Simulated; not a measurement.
## Vibrations at H_i in Cs2S (Pnma)

Aim: the vibrational modes that H_i brings to Cs2S (Pnma) at charge +1. Model: a cell of 48 host atoms with 1 H put in, relaxed beforehand.

Method: plane-wave PAW DFT, LDA; finite-displacement force constants among the atoms nearest to a defect, the others at rest.

### Step 1. Starting point

The cell holds 49 atoms: 32 Cs, 16 S and 1 H. Cell: a = 14.036 Å, b = 14.036 Å, c = 14.036 Å, α = 108.1°, β = 136.6°, γ = 87.9°. It derives from Cs2S (space group Pnma). Nearest the centre at fractional (0.257, 0.485, 0.478): S38 at 1.22 Å, H49 at 1.35 Å, Cs21 at 2.13 Å, Cs3 at 3.50 Å, Cs1 at 3.51 Å, Cs10 at 3.66 Å, Cs12 at 3.67 Å, S45 at 3.83 Å. The cell carries charge +1.

The cell's shortest repeat is 10.4 Å.

### Step 2. Vibrational modes, charge +1

Displacing only the atoms next to the defect is far cheaper than the whole cell and serves for modes that stay there; each atom costs up to six self-consistent solves.

The 5 atoms nearest to the defect's light atom are displaced in turn, the others stay at rest.

phon.qp1/input.yaml reads:

```yaml
crystal:
  lattice:
    - [-8.24282101, 5.18628887, 10.1080325]
    - [8.24282101, -5.18628887, 10.1080325]
    - [8.24282101, 5.18628887, -10.1080325]
  atoms:
    - { symbol: Cs, position: [0.0113573373, 0.38908792726, 0.08309119744] }
    - { symbol: Cs, position: [0.03876561584, 0.90045061189, 0.61324448581] }
    - { symbol: Cs, position: [0.55478276925, 0.38907073213, 0.62648090597] }
    - { symbol: Cs, position: [0.53589287518, 0.90041288258, 0.11038411523] }
    - { symbol: Cs, position: [0.4581225932, 0.10054000336, 0.89119481053] }
    - { symbol: Cs, position: [0.4682553006, 0.60610978167, 0.38640843902] }
    - { symbol: Cs, position: [0.9590440864, 0.09838892668, 0.38788796435] }
    - { symbol: Cs, position: [0.96006360699, 0.60120009854, 0.88992127483] }
    - { symbol: Cs, position: [0.45549807294, 0.07467772957, 0.357038302] }
    - { symbol: Cs, position: [0.46843438199, 0.57244371603, 0.87511500267] }
    - { symbol: Cs, position: [0.96629672567, 0.07472454301, 0.86777700794] }
    - { symbol: Cs, position: [0.94613291946, 0.57240106585, 0.3528306096] }
    - { symbol: Cs, position: [0.03409447216, 0.42713648954, 0.64169819687] }
    - { symbol: Cs, position: [0.04234334357, 0.93658330936, 0.14293224027] }
    - { symbol: Cs, position: [0.5333401878, 0.4265099115, 0.14203966114] }
    - { symbol: Cs, position: [0.5406679904, 0.93300154668, 0.64085397099] }
    - { symbol: Cs, position: [0.33784325396, 0.14277754558, 0.55635977199] }
    - { symbol: Cs, position: [0.33359010859, 0.64197370898, 0.04890222791] }
    - { symbol: Cs, position: [0.83505891997, 0.14270408666, 0.05346810651] }
    - { symbol: Cs, position: [0.84182161344, 0.64207191971, 0.55723095117] }
    - { symbol: Cs, position: [0.15228247262, 0.36233720852, 0.4588104777] }
    - { symbol: Cs, position: [0.16023068661, 0.85419207089, 0.94267959535] }
    - { symbol: Cs, position: [0.65716211306, 0.35912232554, 0.95070672049] }
    - { symbol: Cs, position: [0.66109272311, 0.86211279715, 0.44972461576] }
    - { symbol: Cs, position: [0.15992701284, 0.21431362085, 0.80598035293] }
    - { symbol: Cs, position: [0.15797215141, 0.71554173077, 0.29672046886] }
    - { symbol: Cs, position: [0.65702700796, 0.21428236528, 0.30311582117] }
    - { symbol: Cs, position: [0.66743027603, 0.71555790724, 0.80612444633] }
    - { symbol: Cs, position: [0.33840378059, 0.29002671268, 0.20036604435] }
    - { symbol: Cs, position: [0.3382286166, 0.78177179165, 0.69226621385] }
    - { symbol: Cs, position: [0.83913775264, 0.28199313442, 0.69156145] }
    - { symbol: Cs, position: [0.83633126346, 0.79008360895, 0.20252024793] }
    - { symbol: S, position: [0.17865841303, 0.43799909853, 0.00573493606] }
    - { symbol: S, position: [0.1836491395, 0.9324423666, 0.50462162908] }
    - { symbol: S, position: [0.68100352361, 0.43802136721, 0.50804906551] }
    - { symbol: S, position: [0.67655433099, 0.93242003897, -0.0024533647] }
    - { symbol: S, position: [0.31417051115, 0.06506313671, 0.99961646759] }
    - { symbol: S, position: [0.31578883595, 0.55694051186, 0.48972223364] }
    - { symbol: S, position: [0.81786856456, 0.06321855924, 0.4940830595] }
    - { symbol: S, position: [0.8156807202, 0.56835643441, 1.0011880146] }
    - { symbol: S, position: [0.31695635295, 0.32066116667, 0.75862790367] }
    - { symbol: S, position: [0.31539222016, 0.82430550036, 0.25221797708] }
    - { symbol: S, position: [0.81076170783, 0.32055003736, 0.25239803421] }
    - { symbol: S, position: [0.82083652889, 0.82444046585, 0.75771266351] }
    - { symbol: S, position: [0.18530252216, 0.1981768741, 0.26154990245] }
    - { symbol: S, position: [0.18267662795, 0.67427824296, 0.74033764178] }
    - { symbol: S, position: [0.68354179221, 0.18422748694, 0.74924724247] }
    - { symbol: S, position: [0.67738629013, 0.67743654999, 0.24886653401] }
    - { symbol: H, position: [0.29529789125, 0.4574848627, 0.41091069676] }
  host:
    repeats: [1, 1, 1]
    atoms:
      - { symbol: Cs, position: [0.03741268, 0.39768655, 0.11027387] }
      - { symbol: Cs, position: [0.03741268, 0.89768655, 0.61027387] }
      # ... 46 more atoms of the perfect host
total_charge: 1
basis:
  ecutwfc: 420
  xc_grid: 2
hamiltonian:
  xc: lda
kpoints:
  mp_grid: { grid: [1, 1, 1] }
scf:
  occupations: { method: fermi_dirac, width: 0.01 }
  max_iter: 80
output: {}
checkpoint:
  read: "../qp1.relax_smeared.run"
  write: "../phon.qp1.run"
  compress: false
  write_wavefunctions: false
  write_every: 100000
phonons:
  supercell: [1, 1, 1]
  displaced_sites: [0, 2, 20, 37, 48]
```

Started as:

```sh
dft run input.yaml --threads 4 --pin off --max-ram 7536MiB --backend cpu --events-out ev --progress --plain --runs-dir out
```

Numbers of over 12 decimals in the logs are rounded to 6 here.

Output:

```text
[... repeated set-up lines and file paths are left out, and long positions are rounded to six places ...]
Engine: dft, x86_64-unknown-linux-gnu
Pseudopotentials: kind: paw
Pseudopotential: Cs, paw, valence charge 9, recommended cutoff 420 eV (normal), Cs.paw
Pseudopotential: S, paw, valence charge 6, recommended cutoff 420 eV (normal), S.paw
Pseudopotential: H, paw, valence charge 1, recommended cutoff 420 eV (normal), H.paw
Functional definition: SPW92
  exchange = slater_x
  correlation = pw_c
Crystal: 49 atoms, lattice volume = 1728.459 Å³
Basis set: ecut = 420 eV, 33831 PW (Γ), exchange–correlation on 192×192×192 points (8 copies of the dense FFT grid, shifted against one another)
Bands: 241, of which v1, the nominal top of the filled ones, is band 192 counted from 1 (191 counted from 0)
Symmetry: 1 space group operations
k-points: 1
Non-local potential: Cs, projectors of the file, l = 0: 3, l = 1: 2, l = 2: 2, l = 3: 2
Non-local potential: S, projectors of the file, l = 0: 2, l = 1: 2, l = 2: 2
Non-local potential: H, projectors of the file, l = 0: 2, l = 1: 1
PAW form: soft (Blöchl's): semilocal exchange-correlation on the pseudo side does not see the compensation charge
PAW frozen core: Cs, regenerated for the run's functional, and the local potential with it (the file was generated under x = pbe(κ = 0.804, μ = 0.219515), c = pbe(β = 0.066725))
PAW frozen core: S, regenerated for the run's functional, and the local potential with it (the file was generated under x = pbe(κ = 0.804, μ = 0.219515), c = pbe(β = 0.066725))
PAW one-centre angular grid: Cs, 194 points (default); XC on 64 Gauss nodes
PAW one-centre angular grid: S, 110 points (default); XC on 64 Gauss nodes
PAW one-centre angular grid: H, 110 points (default); XC on 64 Gauss nodes
Initial density: read from a saved state, or passed on in memory by an earlier SCF of this step, an earlier step, the calling program or the single point that the run made first
Initial wavefunctions: those read from a saved state, or passed on in memory by an earlier step or the calling program
Functional: x = slater, c = lda
iter 1 solved again at ethr=6.33e-12 eV; its pass at ethr=3.10e-3 eV (dr2=2.43e-8 eV) is discarded
SCF iter   1: F=—  HF=-190144.537777 eV  |F-HF|=—  |Δ(HF+E_count)|=         —  Δρ=9.31e-7  dr2=2.43e-8  ethr=6.33e-12  ⟨swp⟩=3.0  Hψ=676  notcnv=0
preconditioner: auto → Resta (q_TF=auto, 2.123 Å⁻¹)  ε∞=3.6  [insulator: Δε(μ)=2.147 eV  Ē_g=9.826 eV  σ=0.010 eV  W_gap=1.00  n_scr=284 (ndim 8)  ℏωp=16.0 eV  f_vac=0.000  D(μ)=0.00/eV (n_scr^D=0)  ε∞_Penn≈3.6]
SCF iter   2: F=—  HF=-190144.537777 eV  |F-HF|=—  |Δ(HF+E_count)|=   1.11e-9  Δρ=5.20e-7  dr2=8.11e-9  ethr=6.32e-12  ⟨swp⟩=2.0  Hψ=282  notcnv=0
SCF iter   3: F=—  HF=-190144.537777 eV  |F-HF|=—  |Δ(HF+E_count)|=  8.15e-10  Δρ=1.85e-7  dr2=1.23e-9  ethr=2.11e-12  ⟨swp⟩=2.0  Hψ=370  notcnv=0
SCF iter   4: F=-190144.537777 eV  HF=-190144.537777 eV  |F-HF|=5.82e-11  |Δ(HF+E_count)|=  2.91e-11  Δρ=3.58e-8  dr2=2.80e-11  ethr=1.00e-12  ⟨swp⟩=4.0  Hψ=918  notcnv=0
SCF 1 converged in 4 iterations: F = -190144.537777 eV  dr2 = 2.80e-11
[...]
SCF 2 converged in 7 iterations: F = -190144.537773 eV  dr2 = 2.29e-12
[...]
SCF 3 converged in 4 iterations: F = -190144.537771 eV  dr2 = 6.70e-13
[...]
SCF 4 converged in 7 iterations: F = -190144.537769 eV  dr2 = 1.34e-12
[...]
SCF 5 converged in 4 iterations: F = -190144.537773 eV  dr2 = 7.03e-13
[...]
SCF 6 converged in 7 iterations: F = -190144.537774 eV  dr2 = 1.46e-12
[...]
SCF 7 converged in 4 iterations: F = -190144.537769 eV  dr2 = 7.67e-13
[...]
SCF 8 converged in 7 iterations: F = -190144.537770 eV  dr2 = 2.45e-12
[...]
SCF 9 converged in 4 iterations: F = -190144.537771 eV  dr2 = 7.05e-13
[...]
SCF 10 converged in 7 iterations: F = -190144.537768 eV  dr2 = 1.45e-12
[...]
SCF 11 converged in 4 iterations: F = -190144.537768 eV  dr2 = 8.08e-13
[...]
SCF 12 converged in 7 iterations: F = -190144.537766 eV  dr2 = 1.61e-12
[...]
SCF 13 converged in 4 iterations: F = -190144.537768 eV  dr2 = 8.16e-13
[...]
SCF 14 converged in 8 iterations: F = -190144.537720 eV  dr2 = 6.81e-13
[...]
SCF 27 converged in 4 iterations: F = -190144.537770 eV  dr2 = 7.23e-13
[...]
SCF 28 converged in 7 iterations: F = -190144.537769 eV  dr2 = 1.38e-12
[...]
SCF 29 converged in 4 iterations: F = -190144.537773 eV  dr2 = 6.11e-13
[...]
SCF 30 converged in 7 iterations: F = -190144.537774 eV  dr2 = 1.60e-12
[...]
SCF 31 converged in 4 iterations: F = -190144.537769 eV  dr2 = 7.98e-13
SCF converged after 4 iterations
Free energy (F): -190144.537777 eV
Harris-Foulkes:  -190144.537777 eV  (|F-HF|=5.82e-11)
Internal energy: -190144.537777 eV  (E = F + TS)
E sigma→0 (E₀):  -190144.537777 eV
Fermi energy:    6.819093 eV
--- Per-component energies (eV) ---
  E_band       = -1087.237263
  E_kinetic    = 6329.511094
  E_local      = -8018.078948  (includes V_loc(G=0)·N_el)
  E_nonlocal   = 1515.470680
  E_hartree    = 2713.996671
  E_xc         = -7112.705316
  E_vxc        = -5512.095490  (∫ρ·V_xc dr)
  E_paw        = -165994.482782  (= ΣΔE_a)
  E_vpaw       = -830.036810  (= ΣTr[D̂ρ^β])
  E_aug_tail   = -0.001143  (compensation charges beyond the density's cutoff)
  E_ewald      = -19589.356994
  E_core_change = 11.108961  (= ΣΔE_core)
  E_smearing   = -0.000000  (= −TS)
  E_closure    = -0.000000  (closes the sum)
  E_deformation_potential = 13.676452  (in the stress; not in F)
  Σ components = -190144.537777   (vs F -190144.537777, Δ=0.00e0)
--- Forces (eV/Å), atoms counted from 1 ---
  atom   1  Cs     0.00035912    -0.00086550     0.00090659
  atom   2  Cs    -0.00046860     0.00042939     0.00017223
  atom   3  Cs     0.00081169    -0.00092870     0.00107780
  [... 6 atoms left out ...]
  atom  10  Cs    -0.00046852    -0.00153263     0.00025567
  [... 1 atom left out ...]
  atom  12  Cs    -0.00025821     0.00058095     0.00007548
  [... 8 atoms left out ...]
  atom  21  Cs    -0.00032094    -0.00000516    -0.00032875
  [... 6 atoms left out ...]
  atom  28  Cs    -0.00020511     0.00066568    -0.00239109
  [... 1 atom left out ...]
  atom  30  Cs    -0.00005085     0.00012302    -0.00166251
  [... 7 atoms left out ...]
  atom  38  S     -0.00065265     0.00024445    -0.00368153
  [... 6 atoms left out ...]
  atom  45  S      0.00091587    -0.00015269    -0.00225026
  [... 3 atoms left out ...]
  atom  49  H      0.00230272     0.00015738     0.00326407
  max |Σ_I F_I| component: 1.30e-6 eV/Å
--- Band table (eV) ---
  k-point 0: bands = ["-15.8111", "-15.7461", "-15.6957", "-15.6801", [... 233 left out ...] "10.1678", "10.2018", "10.2284", "10.2307"]
--- Phonons: 30 displaced members + reference (amplitude 0.0025 Å, Σ member SCF iterations 166) ---
  symmetry images taken by strict's conditions (phonons.symmetry_images: auto; settled by no image being taken that strict refuses)
  force constants formed among 5 of 49 sites (Cs 0, Cs 2, Cs 20, S 37, H 48); the other 44 at rest. The modes move the named sites alone.
  the frequencies, the zero-point energy and the sums are of the block with the acoustic sum rule laid on its rows. Row sums over every site: 5.3e-5 eV/Å² at the most
  transpose residual: 1.6e-4 eV/Å²
  largest component of a force at the reference: 3.7e-3 eV/Å on a named site, 4.4e-3 eV/Å on a site at rest
  frequencies among the named sites at Γ of the cell (cm⁻¹): 47.71 48.64 52.18 58.05 60.39 60.43 64.68 70.75 74.93 99.68 112.76 152.30 378.34 467.98 2468.73
  unstable modes among the named sites: 0
  frequencies as built, with no sum rule (cm⁻¹): 47.71 48.64 52.18 58.05 60.39 60.43 64.68 70.75 74.93 99.68 112.76 152.30 378.33 467.98 2468.73
  zero-point energy: 0.261455 eV/cell   skipped modes (ω ≤ 0): 0
  not written: the harmonic force-constant file, the file of eigenvectors (these modes' are written with the force constants), the density of states and the dispersion, which are of every site
```

Wall time 3.3 min (4 threads of Intel Xeon Platinum 8375C at 2.90GHz (Ice Lake), shared host); peak memory 1.8 GiB; 12 min of CPU time.

In the SCF lines HF is the Harris–Foulkes energy and dr2 the Hartree energy of the density residual, in eV; the loop may stop once dr2 is under the threshold and the program's other checks hold. Hψ counts applications of the Hamiltonian.

Frequencies (cm⁻¹): 48, 49, 52, 58, 60, 60, 65, 71, 75, 100, 113, 152, 378, 468, 2469.

The highest modes, neighbours within 0.3 cm⁻¹ together, with the atoms that hold the largest share of the mass-weighted motion:

| mode (cm⁻¹) | modes | mostly on | share |
| --- | --- | --- | --- |
| 2469 | 1 | H49 | 0.97 |
| 468 | 1 | H49 | 1.00 |
| 378 | 1 | H49 | 0.98 |
| 152 | 1 | S38 | 0.89 |
| 113 | 1 | S38 | 0.99 |
| 100 | 1 | S38 | 0.94 |
| 75 | 1 | Cs21 | 0.96 |
| 71 | 1 | Cs21 | 0.81 |
| 65 | 1 | 3 Cs atoms | 1.00 |
| 60 | 2 | 3 Cs atoms | 0.99 |
| 58 | 1 | 3 Cs atoms | 0.94 |

Displacements in the mode at 2469 cm⁻¹, the longest set to 1:

```csv
atom,x,y,z
H49,0.96,0.00,0.30
S38,-0.03,0.00,-0.01
```

The same force constants with one atom's mass changed (harmonic; one of equivalent atoms and modes; a selection: the three modes with most weight on each atom were tried, and rows pass where the shift fits the atom's share). 0.113 u is the muon, whose zero-point motion makes the harmonic value poor.

| atom | mass (u) | new mass (u) | mode (cm⁻¹) | with the new mass (cm⁻¹) | old over new |
| --- | --- | --- | --- | --- | --- |
| H49 | 1.008 | 0.113 | 2469 | 7258 | 0.340 |
| H49 | 1.008 | 0.113 | 468 | 1393 | 0.336 |
| H49 | 1.008 | 0.113 | 378 | 1119 | 0.338 |
| H49 | 1.008 | 2.014 | 2469 | 1774 | 1.392 |
| H49 | 1.008 | 2.014 | 468 | 332 | 1.411 |
| H49 | 1.008 | 2.014 | 378 | 271 | 1.398 |
| H49 | 1.008 | 3.016 | 2469 | 1471 | 1.678 |
| H49 | 1.008 | 3.016 | 468 | 272 | 1.723 |
| H49 | 1.008 | 3.016 | 378 | 224 | 1.687 |
| S38 | 32.060 | 33.968 | 152 | 148 | 1.026 |
| S38 | 32.060 | 33.968 | 113 | 110 | 1.029 |
| S38 | 32.060 | 33.968 | 100 | 97 | 1.028 |

### Step 3. Results

| Quantity | Value |
| --- | --- |
| atoms displaced | 5 |
| highest modes | 2469, 468, 378, 152 cm⁻¹ |
| highest mode lies on | H49, share 0.97 |

In words: The highest mode among the displaced atoms lies at 2469 cm⁻¹, with a share of 0.97 on H49. More than 3 % above the host's highest zone-centre mode (216 cm⁻¹, from a linear-response run of the host's unit cell, which may be at another functional or a lower cutoff, so it is good to some per cent) lie 2469 cm⁻¹ (H49), 468 cm⁻¹ (H49), 378 cm⁻¹ (H49). A mode above the host's spectrum can't spread into the crystal, and holding atoms can only lower the highest mode, so that one is local unless the host has higher modes off the zone centre. In the relaxed cell the nearest neighbours of H49 are S38 at 1.37 Å, Cs1 at 2.98 Å and Cs3 at 2.98 Å. Deuterium moves the 2469 cm⁻¹ mode to 1774 cm⁻¹, a ratio of 1.392 against √2 = 1.414 for a hydrogen on a fixed wall. These values are harmonic: anharmonicity lowers a free stretch of hydrogen by some per cent, and for hydrogen in a short hydrogen bond or a bridge it is much larger. Limits: harmonic modes at zero temperature, the far atoms held, one cell of 49 atoms sampled at the zone centre, and LDA's own bond lengths, which move frequencies by a few per cent.

[Logs are printed without paths, hosts, clocks, repeated set-up lines and the standing remarks that a program may print on its own settings, such as how far it seeks lower states.]

[Hosts, paths, dates, database ids (printed as entryN), source tags and the programs' standing remarks are cut or masked in the printed files.]

[For some hosts the program warned that the k-mesh of the response run may be too coarse for force constants and the static dielectric constant; such warnings are not shown here.]
